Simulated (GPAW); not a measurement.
**Dielectric function and optical constants of AlN**

It takes space group F-43m (No. 216, cubic). Conventional cell: a = 4.368 Å, b = 4.368 Å, c = 4.368 Å, α = 90.00°, β = 90.00°, γ = 90.00°. Nearest to Al lie 4 N at 1.89 Å. Nearest to N lie 4 Al at 1.89 Å. Farther neighbours and most contacts between anions are not listed.

- method: DFT, PBE, plane-wave PAW (GPAW data sets), scalar-relativistic, RPA, optical limit
- program: GPAW 26.7.0
- settings: response mesh 14×14×14, line width 0.12 eV, local field cutoff 50 eV, cutoff 550 eV, RPA kernel
- cost: 1 run, 5.1 s in all on 1 thread of Arm Neoverse V1, shared host (the runs of this entry)
- notes: Excitons and phonon-assisted transitions are missing; PBE gaps are as a rule too small, which pulls the onset down and ε∞ up. Distinct maxima of Im ε, read by a parabola through the highest points, lie at 6.66 eV (5.7), 7.29 eV (7.8), 8.03 eV (7.5) and 11.03 eV (4.8).
- electronic dielectric constant ε∞, mean over x, y and z (by symmetry where fewer were run) (RPA): 4.40
- main peak of Im epsilon, first axis: 7.29 eV

At this level (PBE, RPA) AlN has ε∞ = 4.40 and n = 2.11 at 1550 nm, and Im ε peaks at 7.3 eV. Local fields change the static value along x from 4.70 to 4.40 (-6 %).

[Hosts, paths, dates, database ids (printed as entryN), source tags and the programs' standing remarks are cut or masked in the printed files.]
